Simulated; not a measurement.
# Levels of theory for the phonons of MgV2O6 (C2/m), part 2 of 3

Aim: how much do the phonons of MgV2O6 (C2/m) hang on the functional and the potentials, and what does each cost?

DFT PBEsol, scalar-relativistic, plane waves, PAW (the session's first sound run).

So far. Step 3 (Tight relaxation): The largest force component left is 0.84 meV/Å and the pressure is 0.001 GPa, within the tolerances set. The cell now holds 11.01 Å³/atom.

### 4. Phonons at this level, level PBEsol, PAW

Phonons at the base level, against which the other rungs are read.

input.yaml reads:

```yaml
crystal:
  lattice:
    - [4.6380671956, -1.7302833253, -0.0433747325]
    - [4.6380671956, 1.7302833253, -0.0433747325]
    - [-2.554101788, 0.0, 6.2001304072]
  atoms:
    - { symbol: Mg, position: [0.0, 0.0, 0.0] }
    - { symbol: V, position: [0.8100397551, 0.8100397551, 0.3479242358] }
    - { symbol: V, position: [0.1899602449, 0.1899602449, 0.6520757642] }
    - { symbol: O, position: [0.9657396105, 0.9657396105, 0.2819822449] }
    - { symbol: O, position: [0.0342603895, 0.0342603895, 0.7180177551] }
    - { symbol: O, position: [0.6909377586, 0.6909377586, 0.5620434878] }
    - { symbol: O, position: [0.3090622414, 0.3090622414, 0.4379565122] }
    - { symbol: O, position: [0.6534995088, 0.6534995088, 0.1140692227] }
    - { symbol: O, position: [0.3465004912, 0.3465004912, 0.8859307773] }
kpoints:
  mp_grid: { grid: [8, 8, 4] }
hamiltonian:
  xc: pbesol
scf:
  occupations: { method: fixed }
output:
  eigenvalues: true
phonons:
  method: dfpt
  dielectric: true
  rigid_motions: translations
  raman: true
```

Command:

```bash
> dft run input.yaml --threads 16 --pin off --max-ram 61440MiB --backend cuda --events-out ev --progress --plain --runs-dir out
```

Numbers of over 12 decimals in the logs are rounded to 6 here.

The program printed:

```text
[...]
GPU FFT provider: cuFFT
GPU libraries: cuBLAS 13.8.1, cuFFT 12.4.0, cuSOLVER 12.3.2
[...]
Crystal: 9 atoms, lattice volume = 99.131 Å³
Basis set: ecut = 420 eV, 1951 PW (Γ), exchange–correlation on 72×72×90 points (8 copies of the dense FFT grid, shifted against one another)
Bands: 45, of which v1, the nominal top of the filled ones, is band 36 counted from 1 (35 counted from 0)
Symmetry: 4 space group operations
k-points: 132 of 256 (irreducible under 1 space group operation, time reversal used)
[...]
GPU buffer pool allocated for 58320 grid points (all kernels)
[...]
SCF iter   1: F=—  HF=-11054.841440 eV  |F-HF|=—  |Δ(HF+E_count)|=         —  Δρ=1.75e-2  dr2=2.57e-1  ethr=1.77e-3  ⟨swp⟩=4.1  Hψ=19288  notcnv=0  defer=491
[...]
SCF iter  13: F=-11054.791172 eV  HF=-11054.791172 eV  |F-HF|=1.82e-12  |Δ(HF+E_count)|=  1.22e-10  Δρ=1.56e-7  dr2=2.81e-11  ethr=1.00e-12  ⟨swp⟩=10.1  Hψ=33047  notcnv=0
SCF 1 converged in 13 iterations: F = -11054.791172 eV  dr2 = 2.81e-11
[...]
NSCF: frozen V_eff on 1 k-points
[...]
NSCF: frozen V_eff on 78 k-points, pencils in batches of 32, up to order 180
[...]
DFPT response loops at q = (0, 0, 0) (fractional): preconditioner auto → Resta (q_TF=auto, 2.587 Å⁻¹)  ε∞=4.8 (no band partly filled); β = 1.00, the filter's whole step (`scf.mixing.beta` (0.50) is not read by the response loops at its default; to damp them type it under 1.00, their step now; it binds the ground state too); Anderson in place of MSR1; while a model of the screening serves, it and β = 1 on shorter waves in the place of filter and β
[...]
DFPT response loops at Γ: preconditioner auto → Resta (q_TF=auto, 2.587 Å⁻¹)  ε∞=4.8 (no band partly filled); β = 1.00, the filter's whole step (`scf.mixing.beta` (0.50) is not read by the response loops at its default; to damp them type it under 1.00, their step now; it binds the ground state too); Broyden in place of MSR1
── the response to a field inside a basis, on 8×8×4 k-points: an SCF that follows is theirs, and a resumed run solves both again ──
[...]
GPU FFT provider: cuFFT
GPU libraries: cuBLAS 13.8.1, cuFFT 12.4.0, cuSOLVER 12.3.2
[...]
Bands: 37, of which v1, the nominal top of the filled ones, is band 36 counted from 1 (35 counted from 0)
k-points: 72 of 256
[...]
GPU buffer pool allocated for 58320 grid points (all kernels)
GPU transforms: band sums: pruned to the plane-wave sphere, on 36×36×45
Eigensolver: Dense (72 Hₖ)
SCF iter   1: F=—  HF=-11054.710805 eV  |F-HF|=—  |Δ(HF+E_count)|=         —  Δρ=4.47e-4  dr2=4.25e-5  ethr=1.00e-1
[...]
SCF iter  10: F=-11054.710834 eV  HF=-11054.710834 eV  |F-HF|=4.18e-11  |Δ(HF+E_count)|=  3.64e-12  Δρ=2.06e-7  dr2=5.96e-11  ethr=1.00e-12
SCF 1 converged in 10 iterations: F = -11054.710834 eV  dr2 = 5.96e-11
[...]
SCF converged after 13 iterations
Free energy (F): -11054.791172 eV
[...]
Internal energy: -11054.791172 eV  (E = F + TS)
E sigma→0 (E₀):  -11054.791172 eV
Fermi energy:    6.194125 eV
[...]
--- Band table (eV; the first three rows and the last of 132) ---
  k-point 0: bands = [... 32 lower, 5.1290, 5.3873, 5.7146, 5.7597, 9.0726, 9.0773, 9.8709, 9.9039, ... 5 higher]
  k-point 1: bands = [... 32 lower, 5.2946, 5.3483, 5.5540, 5.8440, 8.9253, 9.2414, 9.7578, 9.9495, ... 5 higher]
  k-point 2: bands = [... 32 lower, 5.3582, 5.3686, 5.4039, 5.8433, 8.8692, 9.3148, 9.6888, 9.9682, ... 5 higher]
  k-point 131: bands = [... 32 lower, 5.1390, 5.1945, 5.5354, 5.9387, 9.0969, 9.1503, 9.4499, 9.9138, ... 5 higher]
--- Phonons (Γ-DFPT): 15 representative perturbations + reference (Σ response iterations 85) ---
  k mesh reduced under 1 symmetry operation, with k and −k counted as one. Each operation leaves every solved perturbation unchanged. A smaller set is not considered because the run solves the response to a homogeneous field
  ASR residual: 9.576e-5 → 0.000e0 eV/Å²; symmetrization residual: 7.767e-10 eV/Å²
  ASR residual per site (eV/Å²): 6.69e-5 2.79e-5 2.79e-5 9.58e-5 9.58e-5 4.59e-5 4.59e-5 1.19e-5 1.19e-5
  Γ frequencies (cm⁻¹): 0.00 0.00 0.00 156.06 174.37 175.65 194.59 208.24 215.86 268.48 282.98 288.59 291.84 306.88 322.76 333.79 366.21 409.20 436.63 501.30 522.26 524.01 712.17 809.97 841.82 875.39 928.30
  ε∞ (high-frequency dielectric tensor):
        5.285935    -0.000000     0.152381
       -0.000000     6.306270    -0.000000
        0.152381    -0.000000     4.285557
  ε⁰ (static dielectric tensor: ions relaxed, cell fixed):
       19.140890    -0.000000     3.574392
       -0.000000    23.274735    -0.000000
        3.574392    -0.000000    10.171164
  ε⁰ − ε∞ (ionic part):
       13.854954    -0.000000     3.422011
       -0.000000    16.968465    -0.000000
        3.422011    -0.000000     5.885607
  softest optical mode at Γ: 156.06 cm⁻¹; the repairs (sum rule, projections) moved no ω² at Γ by more than (1.37 cm⁻¹)²
  Born effective charges Z* (e; rows j = field, columns β = displacement):
    site 0:
         2.95535    0.00000   -0.65056
        -0.00000    2.12723   -0.00000
         0.64253   -0.00000    2.95996
    site 1:
         4.97422   -0.00000    0.69921
        -0.00000    6.84569   -0.00000
         0.20643   -0.00000    3.28732
    site 2:
         4.97422   -0.00000    0.69921
        -0.00000    6.84569   -0.00000
         0.20643   -0.00000    3.28732
    site 3:
        -3.32164   -0.00000    0.28596
        -0.00000   -0.94607    0.00000
         0.21915    0.00000   -1.18701
    site 4:
        -3.32164   -0.00000    0.28596
        -0.00000   -0.94607    0.00000
         0.21915    0.00000   -1.18701
    site 5:
        -1.35362   -0.00000    0.43281
        -0.00000   -5.73040    0.00000
         0.52902    0.00000   -1.08533
    site 6:
        -1.35362   -0.00000    0.43281
        -0.00000   -5.73040    0.00000
         0.52902    0.00000   -1.08533
    site 7:
        -1.77664    0.00000   -1.09270
         0.00000   -1.23283    0.00000
        -1.27587    0.00000   -2.49496
    site 8:
        -1.77664    0.00000   -1.09270
         0.00000   -1.23283    0.00000
        -1.27587    0.00000   -2.49496
  Z* charge neutrality: 1.343e-2 e pre-enforcement
[...]
174.37      1             0.0000               104.7680           0.750
        175.65      1             0.4279                 0.0000               —
        194.59      1            21.6004                 0.0000               —
        208.24      1             0.0000                33.2817           0.237
        215.86      1             4.0454                 0.0000               —
        268.48      1             0.0000               108.5633           0.750
        282.98      1             0.0000                24.7804           0.645
        288.59      1            18.5722                 0.0000               —
        291.84      1             3.7757                 0.0000               —
        306.88      1             0.0000               154.2772           0.750
        322.76      1            13.0342                 0.0000               —
        333.79      1             0.0000               111.8915           0.665
        366.21      1             1.4955                 0.0000               —
        409.20      1            10.5304                 0.0000               —
        436.63      1             0.0000               237.5464           0.241
        501.30      1             0.0000                73.6433           0.748
        522.26      1           116.3777                 0.0000               —
        524.01      1             5.0907                 0.0000               —
        712.17      1             0.0000               737.9775           0.750
        809.97      1            56.4969                 0.0000               —
        841.82      1             0.0000               218.1130           0.468
        875.39      1            28.5280                 0.0000               —
        928.30      1             0.0000              2468.6397           0.021
  optical modes at Γ + LO–TO along q̂ = [1.0000, 0.0000, 0.0000]:
      ω (cm⁻¹)  modes    IR ((D/Å)²/amu)  static Raman (Å⁴/amu)  depolarisation
        156.06      1             0.0000               148.0261           0.227
        174.37      1             0.0000               104.7680           0.750
        175.65      1             0.4279                 0.0000               —
        208.24      1             0.0000                33.2817           0.237
        215.54      1             2.9339                 0.0000               —
        268.48      1             0.0000               108.5633           0.750
        279.17      1             8.6683                 0.0000               —
        282.98      1             0.0000                24.7804           0.645
        288.59      1            18.5722                 0.0000               —
        306.88      1             0.0000               154.2772           0.750
        309.45      1             4.3275                 0.0000               —
        322.76      1            13.0342                 0.0000               —
        333.79      1             0.0000               111.8915           0.665
        372.44      1             3.0395                 0.0000               —
        423.29      1             8.6279                 0.0000               —
        436.63      1             0.0000               237.5464           0.241
        501.30      1             0.0000                73.6433           0.748
        522.26      1           116.3777                 0.0000               —
        531.35      1             5.5687                 0.0000               —
        712.17      1             0.0000               737.9775           0.750
        841.82      1             0.0000               218.1130           0.468
        851.52      1            32.0752                 0.0000               —
        928.30      1             0.0000              2468.6397           0.021
        977.93      1            66.3219                 0.0000               —
  optical modes at Γ + LO–TO along q̂ = [0.0000, 1.0000, 0.0000]:
      ω (cm⁻¹)  modes    IR ((D/Å)²/amu)  static Raman (Å⁴/amu)  depolarisation
        156.06      1             0.0000               148.0261           0.227
        174.37      1             0.0000               104.7680           0.750
        176.58      1             0.0214                 0.0000               —
        194.59      1            21.6004                 0.0000               —
        208.24      1             0.0000                33.2817           0.237
        215.86      1             4.0454                 0.0000               —
        268.48      1             0.0000               108.5633           0.750
        282.98      1             0.0000                24.7804           0.645
        291.84      1             3.7757                 0.0000               —
        303.97      1             0.2674                 0.0000               —
        306.88      1             0.0000               154.2772           0.750
        333.79      1             0.0000               111.8915           0.665
        353.40      1             1.8484                 0.0000               —
        366.21      1             1.4955                 0.0000               —
        409.20      1            10.5304                 0.0000               —
        436.63      1             0.0000               237.5464           0.241
        501.30      1             0.0000                73.6433           0.748
        524.01      1             5.0907                 0.0000               —
        712.17      1             0.0000               737.9775           0.750
        809.97      1            56.4969                 0.0000               —
        841.82      1             0.0000               218.1130           0.468
        865.42      1           146.2749                 0.0000               —
        875.39      1            28.5280                 0.0000               —
        928.30      1             0.0000              2468.6397           0.021
  optical modes at Γ + LO–TO along q̂ = [0.0000, 0.0000, 1.0000]:
      ω (cm⁻¹)  modes    IR ((D/Å)²/amu)  static Raman (Å⁴/amu)  depolarisation
        156.06      1             0.0000               148.0261           0.227
        174.37      1             0.0000               104.7680           0.750
        175.65      1             0.4279                 0.0000               —
        199.87      1            15.4499                 0.0000               —
        208.24      1             0.0000                33.2817           0.237
        239.84      1             6.6023                 0.0000               —
        268.48      1             0.0000               108.5633           0.750
        282.98      1             0.0000                24.7804           0.645
        288.59      1            18.5722                 0.0000               —
        306.88      1             0.0000               154.2772           0.750
        309.95      1             1.3549                 0.0000               —
        322.76      1            13.0342                 0.0000               —
        333.79      1             0.0000               111.8915           0.665
        367.60      1             1.8002                 0.0000               —
        436.63      1             0.0000               237.5464           0.241
        450.01      1             5.9115                 0.0000               —
        501.30      1             0.0000                73.6433           0.748
        522.26      1           116.3777                 0.0000               —
        540.88      1             7.4725                 0.0000               —
        712.17      1             0.0000               737.9775           0.750
        837.35      1            58.3454                 0.0000               —
        841.82      1             0.0000               218.1130           0.468
        928.30      1             0.0000              2468.6397           0.021
        944.56      1            34.6263                 0.0000               —
```

Wall time 24 s (1 × NVIDIA GB200 with 16 threads of Arm Neoverse V2, shared host); peak memory 3.5 GiB.

Numbers from this step:

```yaml
sum_rule_residual_before_enforcement: 9.58e-5 eV/Å²
miss_of_the_charge_sum_rule: 0.01343 e
estimated_error_of_the_dielectric_tensor: 0.03034
estimated_error_of_the_born_charges: 0.03294 e
point_group: 2/m
highest_optical_mode_at_the_zone_centre_no_lo_to_term: 928.3 cm⁻¹
lowest_optical_zone_centre_mode: 156.1 cm⁻¹
mean_high_frequency_dielectric_constant: 5.293
largest_born_charge_third_of_the_trace: 5.036 e
mean_static_dielectric_constant: 17.53
top_of_the_zone_centre_spectrum_with_the_field: 977.9 cm⁻¹
```

Without the LO-TO term. Patterns of degenerate modes are one choice out of their space. Modes at Γ, with each element's share of the kinetic energy:

| mode | frequency (cm⁻¹) | symmetry | Mg % | V % | O % |
| --- | --- | --- | --- | --- | --- |
| 1 | 0.0 | acoustic | 11 | 46 | 43 |
| 2 | 0.0 | acoustic | 11 | 46 | 43 |
| 3 | 0.0 | acoustic | 11 | 46 | 43 |
| 4 | 156.1 | Ag | 0 | 58 | 42 |
| 5 | 174.4 | Bg | 0 | 77 | 23 |
| 6 | 175.7 | Au | 78 | 14 | 8 |
| 7 | 194.6 | Bu | 41 | 4 | 55 |
| 8 | 208.2 | Ag | 0 | 22 | 78 |
| 9 | 215.9 | Bu | 52 | 6 | 42 |
| 10 | 268.5 | Bg | 0 | 0 | 100 |
| 11 | 283.0 | Ag | 0 | 24 | 76 |
| 12 | 288.6 | Au | 0 | 20 | 79 |
| 13 | 291.8 | Bu | 18 | 8 | 74 |
| 14 | 306.9 | Bg | 0 | 19 | 81 |
| 15 | 322.8 | Au | 11 | 6 | 83 |
| 16 | 333.8 | Ag | 0 | 25 | 75 |
| 17 | 366.2 | Bu | 19 | 20 | 61 |
| 18 | 409.2 | Bu | 41 | 1 | 57 |
| 19 | 436.6 | Ag | 0 | 14 | 86 |
| 20 | 501.3 | Ag | 0 | 10 | 90 |
| 21 | 522.3 | Au | 0 | 13 | 87 |
| 22 | 524.0 | Bu | 7 | 27 | 66 |
| 23 | 712.2 | Bg | 0 | 4 | 96 |
| 24 | 810.0 | Bu | 1 | 26 | 73 |
| 25 | 841.8 | Ag | 0 | 30 | 70 |
| 26 | 875.4 | Bu | 0 | 16 | 84 |
| 27 | 928.3 | Ag | 0 | 17 | 83 |

Displacements in mode 4 (156.1 cm⁻¹), the largest set to 1:
```
Mg1  0.00  0.00  0.00
V2   0.90  0.00  0.87
V3  -0.90  0.00 -0.87
O4   1.00  0.00  0.62
O5  -1.00  0.00 -0.62
O6  -0.76  0.00 -0.67
O7   0.76  0.00  0.67
O8   0.63  0.00  0.88
O9  -0.63  0.00 -0.88
```

Displacements in mode 27 (928.3 cm⁻¹), the largest set to 1:
```
Mg1  0.00  0.00  0.00
V2   0.06  0.00 -0.35
V3  -0.06  0.00  0.35
O4  -0.70  0.00  0.37
O5   0.70  0.00 -0.37
O6   0.01  0.00 -0.01
O7  -0.01  0.00  0.01
O8   0.61  0.00  1.00
O9  -0.61  0.00 -1.00
```

Optical modes at the zone centre, without and with the macroscopic field of the longitudinal modes; each column is sorted by frequency, so a row need not hold one and the same mode. Modes with and without the field, by row:

| rank among optical modes | no field (cm⁻¹) | q along (1, 0, 0) (cm⁻¹) | q along (0, 1, 0) (cm⁻¹) | q along (0, 0, 1) (cm⁻¹) |
| --- | --- | --- | --- | --- |
| 1 | 156.1 | 156.1 | 156.1 | 156.1 |
| 2 | 174.4 | 174.4 | 174.4 | 174.4 |
| 3 | 175.7 | 175.7 | 176.6 | 175.7 |
| 4 | 194.6 | 208.2 | 194.6 | 199.9 |
| 5 | 208.2 | 215.5 | 208.2 | 208.2 |
| 6 | 215.9 | 268.5 | 215.9 | 239.8 |
| 7 | 268.5 | 279.2 | 268.5 | 268.5 |
| 8 | 283 | 283 | 283 | 283 |
| 9 | 288.6 | 288.6 | 291.8 | 288.6 |
| 10 | 291.8 | 306.9 | 304 | 306.9 |
| 11 | 306.9 | 309.4 | 306.9 | 309.9 |
| 12 | 322.8 | 322.8 | 333.8 | 322.8 |
| 13 | 333.8 | 333.8 | 353.4 | 333.8 |
| 14 | 366.2 | 372.4 | 366.2 | 367.6 |
| 15 | 409.2 | 423.3 | 409.2 | 436.6 |
| 16 | 436.6 | 436.6 | 436.6 | 450 |
| 17 | 501.3 | 501.3 | 501.3 | 501.3 |
| 18 | 522.3 | 522.3 | 524 | 522.3 |
| 19 | 524 | 531.4 | 712.2 | 540.9 |
| 20 | 712.2 | 712.2 | 810 | 712.2 |
| 21 | 810 | 841.8 | 841.8 | 837.4 |
| 22 | 841.8 | 851.5 | 865.4 | 841.8 |
| 23 | 875.4 | 928.3 | 875.4 | 928.3 |
| 24 | 928.3 | 977.9 | 928.3 | 944.6 |

High-frequency dielectric tensor:

```
5.29 0.00 0.15
0.00 6.31 0.00
0.15 0.00 4.29
```

Born charge (rows field, columns displacement) (e), principal values of the symmetric part by kind of site:

| atom | atoms with these values | low | middle | high | mean |
| --- | --- | --- | --- | --- | --- |
| Mg1 | 1 | 2.13 | 2.95 | 2.96 | 2.68 |
| V2 | 2 | 3.17 | 5.09 | 6.85 | 5.04 |
| O4 | 2 | -3.35 | -1.16 | -0.95 | -1.82 |
| O6 | 2 | -5.73 | -1.72 | -0.72 | -2.72 |
| O8 | 2 | -3.37 | -1.23 | -0.90 | -1.83 |

In full for O8:

```
-1.78  0.00 -1.09
 0.00 -1.23  0.00
-1.28  0.00 -2.50
```

Transverse modes. Lines of the infrared spectrum (strongest = 100):

| position (cm⁻¹) | relative intensity |
| --- | --- |
| 156 | 0.0 |
| 174 | 0.0 |
| 176 | 0.4 |
| 195 | 19 |
| 208 | 0.0 |
| 216 | 3.5 |
| 268 | 0.0 |
| 283 | 0.0 |
| 289 | 16 |
| 292 | 3.2 |
| 307 | 0.0 |
| 323 | 11 |
| 334 | 0.0 |
| 366 | 1.3 |
| 409 | 9.0 |
| 437 | 0.0 |
| 501 | 0.0 |
| 522 | 100 |
| 524 | 4.4 |
| 712 | 0.0 |
| 810 | 49 |
| 842 | 0.0 |
| 875 | 25 |
| 928 | 0.0 |

Activity x (w_L - w)^4 (n + 1)/w, 532 nm, 300 K; modes without the macroscopic field alone. Lines of the Raman spectrum (strongest = 100):

| position (cm⁻¹) | relative intensity |
| --- | --- |
| 156 | 79 |
| 174 | 46 |
| 176 | 0.0 |
| 195 | 0.0 |
| 208 | 11 |
| 216 | 0.0 |
| 268 | 24 |
| 283 | 5.0 |
| 289 | 0.0 |
| 292 | 0.0 |
| 307 | 28 |
| 323 | 0.0 |
| 334 | 18 |
| 366 | 0.0 |
| 409 | 0.0 |
| 437 | 26 |
| 501 | 6.6 |
| 522 | 0.0 |
| 524 | 0.0 |
| 712 | 42 |
| 810 | 0.0 |
| 842 | 10 |
| 875 | 0.0 |
| 928 | 100 |

Acoustic zeros apart, the lowest mode solved is real, 156 cm⁻¹.

(Continued in part 3 of 3.)

[Logs are printed without paths, hosts, clocks, repeated set-up lines and the standing remarks that a program may print on its own settings, such as how far it seeks lower states.]

[Hosts, paths, dates, database ids (printed as entryN), source tags and the programs' standing remarks are cut or masked in the printed files.]
